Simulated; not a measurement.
# V_O (0) in a 54-atom cell of CaO (Fm-3m), part 2 of 2

One charge state (0) of a vacancy in CaO (Fm-3m), run in a cell of 54 host atoms with 1 O taken out.

Plane-wave PAW DFT, r2SCAN; relaxation and single points of a defect supercell.

So far: The structure; Geometry, r2SCAN.

### 3. Single point on the relaxed structure

Level of this step: plane-wave PAW DFT, r2SCAN; single point of a neutral defect supercell on the structure relaxed with r2SCAN; PAW set soft_1.

Defect states can disperse in a cell of this size, so the energy is taken again at a 2×2×2 shifted mesh, on the relaxed structure. This run also reports how far each state near the gap is spread.

The sampling is now a 2×2×2 shifted mesh.

q0.point/input.yaml

```yaml
crystal:
  checkpoint: "../q0.relax.run"
  host: checkpoint
basis:
  ecutwfc: 500
  xc_grid: 2
hamiltonian:
  xc: r2scan
  pseudopotentials: { kind: paw, paw: { folder: soft_1 } }
kpoints:
  mp_grid: { grid: [2, 2, 2], shift: [0.5, 0.5, 0.5] }
scf:
  occupations: { method: fermi_dirac, width: 0.01 }
  max_iter: 60
output:
  forces: true
  eigenvalues: true
  charged_corrections:
    epsilon: 3.85
    static_epsilon: 16.67
    defect_position: [0.5, 0.5, 0.5]
  eigenstates: { localisation: true }
  populations: true
  band_densities: [{ bands: [v1, v1] }, { bands: [c1, c1] }]
  write_density: true
  write_potential: true
  volumetric_format: npy
checkpoint:
  read: "../q0.relax.run"
  write: "../q0.point.run"
  compress: false
  write_wavefunctions: false
  write_every: 100000
```

Started as:

```
$ dft run input.yaml --threads 4 --pin off --max-ram 15073MiB --backend cpu --events-out ev --progress --plain --runs-dir out
```

Numbers of over 12 decimals in the logs are rounded to 6 here.

Output:

```text
[...]
crystal.checkpoint: the structure is that of <dir>, a `relax` run, at its step 7: its result, under r2scan at a charge of 0 e; 53 atoms read, 0 with a starting moment; crystal.structure_sha256 for this input is
[...]
Crystal: 53 atoms, lattice volume = 711.349 Å³
Basis set: ecut = 500 eV, 18149 PW (Γ), exchange–correlation on 150×150×150 points (8 copies of the dense FFT grid, shifted against one another)
Bands: 266, of which v1, the nominal top of the filled ones, is band 213 counted from 1 (212 counted from 0)
Symmetry: 1 space group operations
[...]
k-points: 4 of 8 (time reversal used)
[...]
SCF iter   7: F=-64066.486924 eV  HF=-64066.486924 eV  |F-HF|=5.82e-10  |Δ(HF+E_count)|=   1.78e-8  Δρ=9.52e-7  dr2=6.88e-9  dr2_τ=7.39e-10  ethr=2.35e-11  ⟨swp⟩=24.2  Hψ=8833  notcnv=0
SCF 1 converged in 7 iterations: F = -64066.486924 eV  dr2 = 6.88e-9
[...]
SCF converged after 7 iterations
Free energy (F): -64066.486924 eV
[...]
Internal energy: -64066.486924 eV  (E = F + TS)
E sigma→0 (E₀):  -64066.486924 eV
Fermi energy:    11.746054 eV
[...]
--- Forces (eV/Å), atoms counted from 1 ---
  atom   1  Ca    -0.00140081    -0.00049989    -0.00031330
  atom   2  O     -0.00374337    -0.00209855    -0.00248167
  [... 25 atoms left out ...]
  atom  28  Ca     0.02105586     0.01546455     0.04715719
  atom  29  O      0.01015085     0.01163630    -0.00830310
  [... 2 atoms left out ...]
  atom  32  Ca     0.02509777     0.04798111     0.01517905
  atom  33  O      0.00786675    -0.00895544     0.00919463
  atom  34  Ca    -0.04915979    -0.02653655    -0.02286133
  [... 8 atoms left out ...]
  atom  43  O     -0.00377032    -0.00011618     0.00239779
  atom  44  Ca     0.05075849     0.02682445     0.02156184
  atom  45  O     -0.00778702     0.00670834     0.00735457
  atom  46  Ca    -0.02805737    -0.05178754    -0.01587742
  [... 3 atoms left out ...]
  atom  50  Ca    -0.02361534    -0.01525539    -0.05261967
  [... 3 atoms left out ...]
  max |Σ_I F_I| component: 8.20e-2 eV/Å
--- Band table (eV) ---
[...]
[... further k-points left out ...]
--- Löwdin populations: 53 sites ---
  site symbol       q [e]
     0     Ca      8.3306
     1      O      7.3728
  [... 25 atoms left out ...]
    27     Ca      8.4734
    28      O      7.3799
  [... 2 atoms left out ...]
    31     Ca      8.4734
    32      O      7.3799
    33     Ca      8.4734
  [... 8 atoms left out ...]
    42      O      7.3797
    43     Ca      8.4734
    44      O      7.3798
    45     Ca      8.4733
  [... 3 atoms left out ...]
    49     Ca      8.4734
  [... 3 atoms left out ...]
  spilling = 0.019712 (of n_electrons = 426.000000)
--- Band densities, each state counted as filled ---
  window                                       electrons  max residual (eV)  cut levels
  bands: [v1, v1]                               2.000000             1.9e-9           0
  bands: [c1, c1]                               2.000000             3.9e-4           1
```

It took 2 min on 4 threads of Arm Neoverse V2, shared host; peak memory 4.4 GiB.

The column dr2 measures how far the density is from self-consistency, as an energy; F and HF (Harris–Foulkes) agree once it is small.

Under r2SCAN at a 2×2×2 shifted mesh the largest force component on this structure is 0.05 eV/Å.

States next to the filling edge at the first k-point, on the run's own zero (eigenstates.tsv). The participation number counts the atoms that a state is spread over, of 53; bands count from 0.

```
spin  band  energy (eV)  occupation  participation  largest share on  share
both   207        7.418        2.00           21.7               O53   0.08
both   208        7.422        2.00           24.4               O20   0.06
both   209        7.545        2.00           26.5                O4   0.05
both   210        7.687        2.00           26.5                O2   0.05
both   211        7.687        2.00           26.5               O35   0.05
both   212       11.170        2.00            8.3              Ca28   0.14
both   213       12.521        0.00           45.7              Ca15   0.03
both   214       12.521        0.00           45.7              Ca38   0.03
both   215       12.525        0.00           45.1               Ca1   0.03
both   216       13.011        0.00           44.4               Ca1   0.03
both   217       13.011        0.00           44.4               Ca1   0.03
```

Under r2SCAN at the first k-point of a 2×2×2 shifted mesh, the highest filled state is spread over 8 of 53 atoms, and the lowest empty one, 1.35 eV above it, is spread over 46 of 53 atoms.

Löwdin populations of the atoms near the centre, and their excess over far atoms of the same element, which can also hold differences between inequivalent host sites (the log counts sites from 0):

```
atom  distance from the centre (Å)  electrons  excess
Ca50                          2.40      8.473   0.142
Ca46                          2.40      8.473   0.142
Ca34                          2.40      8.473   0.142
Ca44                          2.41      8.473   0.142
Ca32                          2.41      8.473   0.143
Ca28                          2.41      8.473   0.143
 O45                          3.34      7.380   0.006
 O33                          3.34      7.380   0.006
```

Smooth density of the highest filled band in the ac plane at fractional y = 0.500, through the centre, with atoms of O within 0.45 Å of it.

Ten steps, logarithmic in the rise over the least value, from '_' (0.00 Å⁻³) to '@' (0.14 Å⁻³), each cell a mean:
```
......__________________........________________________
__..::....______________..::....________________________
__..::--::________________----..________________________
____..::--==::__________..====::________________________
________--++==..________..==++--________________________
________..--::____::::::....--::________________________
______________..--====++==--::__________________________
____________..::==****####**++==::______________________
____________..--++##%%%%%%%%##**++--..__________________
____________..--++##%%@@@@@@@@%%##++--..________________
........::--__::++##%%@@@@@@@@@@%%##++--__::--........__
....::--==++--..==**%%@@@@@@@@@@@@%%##==..::++==--::....
......::--====..::++##%%@@@@@@@@@@@@##**--..--==--::....
______..____..____--++##%%@@@@@@@@@@%%**==..__..____..__
__________________..--++##%%%%@@@@%%%%**==::____________
____________________..::==**####%%####**==::____________
________________________..--==++****++==--..____________
__________________________....::------::..__..__________
________________________::====..__....____::++--________
__________________________==++--__________::++++::______
________________________..--==::____________..::==::..__
________________________..::::::________________::::....
__________________________......________________........
..________________________......____________________....
```
Columns run along a (10.0 Å), rows up along c (10.0 Å). Atoms in or near the plane, at fractional coordinates: O at (0.17, 0.17), O at (0.17, 0.50), O at (0.17, 0.83), O at (0.50, 0.17), O at (0.50, 0.83), O at (0.83, 0.17), O at (0.83, 0.50), O at (0.83, 0.83).

Smooth density of the lowest empty band in the ac plane at fractional y = 0.500, through the centre, with atoms of O within 0.45 Å of it.

Ten steps, logarithmic in the rise over the least value, from '0' (0.07 × 1e-3 Å⁻³) to '9' (4.48 × 1e-3 Å⁻³), each cell a mean:
```
8777789999877889999888888999
8765678999866678999876667899
8755677899865566789875576788
8767887788866776678876787678
8876886678876776678886787568
9987666678987765578998766568
9999776778999876678999877778
8999888888888888888999888888
8888888998777788998888888999
8766678998755567899876667899
8755667898752246788865566789
8766786788863003678876687678
8876775678876300478887776568
9987665678987643468998765568
9998777778998876667999877778
8999888888888888888888888888
8888889999877788998877788999
8766678999865678999866667999
8755666899865566788866677789
8766886788866787678876788678
8876776678876776578887787567
8987665678997655578998765567
8998777778999877778999876677
8888888888999888888999988888
```
Columns run along a (10.0 Å), rows up along c (10.0 Å). Atoms in or near the plane, at fractional coordinates: O at (0.17, 0.17), O at (0.17, 0.50), O at (0.17, 0.83), O at (0.50, 0.17), O at (0.50, 0.83), O at (0.83, 0.17), O at (0.83, 0.50), O at (0.83, 0.83).

Electrostatic potential energy in the ac plane at fractional y = 0.500, through the centre, with atoms of O within 0.45 Å of it. With pseudopotentials it is smooth inside the atoms' cores, unlike the true potential.

Ten even steps from '0' (-28 eV) to '9' (14 eV), each cell a mean:
```
9999999889999999889999999989
9998899989998899989999899988
9972259999994148999996237999
9982005999994002899996001799
9996102899998301699999400499
9999856999999865899999965799
9889999999989999999889999999
9999999999999999999999999999
9999999999999999999999999989
9998899999999999999999899988
9972259999999999999996236999
9982005999999999999996001699
9996102899999999999999400499
9999756999999999999999975799
9889999999889999999989999999
9999999999999999999999999999
9999999889999999999999999989
9998899989998899989999899988
9973259999994248999996237999
9982005999994003899996001799
9996102899998201699999400499
9999756999899865899999965799
9889999999889999999889999999
9999999999999999999999999999
```
Columns run along a (10.0 Å; values clipped at the 3rd and 97th percentile), rows up along c (10.0 Å). Atoms in or near the plane, at fractional coordinates: O at (0.17, 0.17), O at (0.17, 0.50), O at (0.17, 0.83), O at (0.50, 0.17), O at (0.50, 0.83), O at (0.83, 0.17), O at (0.83, 0.50), O at (0.83, 0.83).

From the caveats of place-levels on the r2SCAN run of this state at a 2×2×2 shifted mesh, each cut to its opening words:

- charge 0: its alignment with the host at atomic sites is doubtful: the cell is too small to show whether the defect's potential has decayed: take a larger one

### 4. Results

```
charge                                                                 : 0
total moment                                                           : none, the run has no spin polarisation
energy gained in the first finished relaxation of this state as set up : 0.69 eV, from the randomly displaced start
largest displacement from the ideal sites                              : 0.04 Å
atoms nearest to the centre                                            : Ca 2.40, Ca 2.40, Ca 2.40, Ca 2.41, Ca 2.41, Ca 2.41 Å
highest filled state at the first k-point                              : spread over 8 of 53 atoms
lowest empty state at the first k-point                                : 1.35 eV above it, spread over 46 of 53 atoms
```

At charge 0 the cell relaxes by 0.69 eV from its start (a figure that depends in part on that start) in its first finished relaxation; after the last one (r2SCAN) atoms stand up to 0.04 Å from the ideal sites; at the first k-point the highest filled state is spread over 8 of 53 atoms and the lowest empty one lies 1.35 eV above it. place-levels (r2SCAN) holds charge 0 at 0 μB, and puts (+1/0) at 3.34 eV and (0/−1) at 4.21 eV (with band filling) above the valence top, with a gap of 4.18 eV. The energy fell by 0.686 eV from the randomly displaced start; against the sites as typed, Ca50 ends farthest off, by 0.04 Å, once the mean shift is taken out. Keep in mind: r2SCAN makes the gap too small and tends to spread out bound carriers.

[Logs are printed without paths, hosts, clocks, repeated set-up lines and the standing remarks that a program may print on its own settings, such as how far it seeks lower states.]

[Hosts, paths, dates, database ids (printed as entryN), source tags and the programs' standing remarks are cut or masked in the printed files.]

[A defect's name tells the site on which it was built; relaxed atoms can leave that site.]

[For some hosts the program warned that the k-mesh of the response run may be too coarse for force constants and the static dielectric constant; such warnings are not shown here.]
